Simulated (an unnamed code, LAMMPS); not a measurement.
# Settings and their price: ionic liquid triethylsulfonium BF4- with Li salt at 350 K (168 atoms)

Density of this cell: 1.24 g/cm³. The cell holds 168 atoms: 36 C, 6 S, 90 H, 7 B, 28 F and 1 Li. Its edges and angles: a = 12.118 Å, b = 12.118 Å, c = 12.118 Å, α = 90.0°, β = 90.0°, γ = 90.0°. 6 triethylsulfonium, 7 BF4-, 1 Li+ placed at random, at 1.24 g/cm³; overlaps pushed apart, then 10 ps at 700 K with stiff harmonic cages for PF6 and BF4 with UFF radii; Joung-Cheatham ions (J. Phys. Chem. B 112, 9020 (2008)); MMFF94 bonds, angles, torsions, charges and radii (Halgren, J. Comput. Chem. 17, 490 (1996)) in harmonic and 12-6 forms; charges of ions scaled by 0.8. Snapshot after 30 ps at 350 K and fixed volume.

Geometry: as in the input.

Reference run: Kohn-Sham DFT, PBE+D4, PAW (set soft_2), plane waves (unnamed code), cutoff 420 eV, Γ point, fermi-dirac smearing of 0.05 eV.

| Quantity | Value |
| --- | --- |
| r.m.s. force component | 1 eV/Å |
| pressure | 1.863 GPa |
| gap (highest filled to lowest empty level) | 3.598 eV |
| SCF cycles | 10 |
| time | 22 s on 8 threads of Intel Xeon Platinum 8259CL at 2.50GHz (Skylake/Cascade Lake), shared host |

Q: Estimate how much each variant changes the results, and its time and memory.
- functional LDA (no dispersion)
- r2SCAN+rVV10 (500 eV)
- cutoff 200 eV
- own harder PAW set (1050 eV)
- repeat of the reference

Differences are against the plane-wave reference (Kohn-Sham DFT, PBE+D4, PAW (set soft_2), plane waves), whose r.m.s. force component is 1.00 eV/Å. Energies are set beside the reference only for runs with its functional, potentials and electron count. The program adds a Pulay correction for the finite basis to its stress, so pressure follows the cutoff otherwise than in a code without one. Times are for 8 threads of Intel Xeon Platinum 8259CL at 2.50GHz (Skylake/Cascade Lake), shared host. The reference's time includes ELF and grids, which some other runs skip.

```csv
run,"Δ force, r.m.s. (meV/Å)",share of r.m.s. force (%),Δ energy (meV/atom),Δ pressure (GPa),Δ gap (eV),cycles,time,host memory (GiB)
reference,-,-,-,-,-,10,22 s,2.6
functional LDA (no dispersion),253,25.3,-,-2.04,0.0658,10,14 s,2.4
r2SCAN+rVV10 (500 eV),144,14.4,-,-1.74,0.584,10,1.9 min,6.4
cutoff 200 eV,439,43.9,2265,0.807,0.547,10,8.4 s,1.2
own harder PAW set (1050 eV),4.58,0.458,-,-0.0148,-0.0015,12,57 s,8.8
repeat of the reference,0,0,0,0,0,10,15 s,2.6
```

Among the changes of functional, dispersion, potentials or spin set against this reference, functional LDA (no dispersion) moves the forces most, by 253 meV/Å r.m.s. (25 %). The setting cutoff 200 eV changes forces by 439 meV/Å r.m.s. 

[Logs are printed without paths, hosts, clocks, repeated set-up lines and the standing remarks that a program may print on its own settings, such as how far it seeks lower states.]

[Hosts, paths, dates, database ids (printed as entryN), source tags and the programs' standing remarks are cut or masked in the printed files.]

[The MMFF94 radii named for the starting cell were scaled by 0.96; in molecules described by MMFF94, hydrogen bound to N, O or S took a small fixed 12-6 site in their place.]
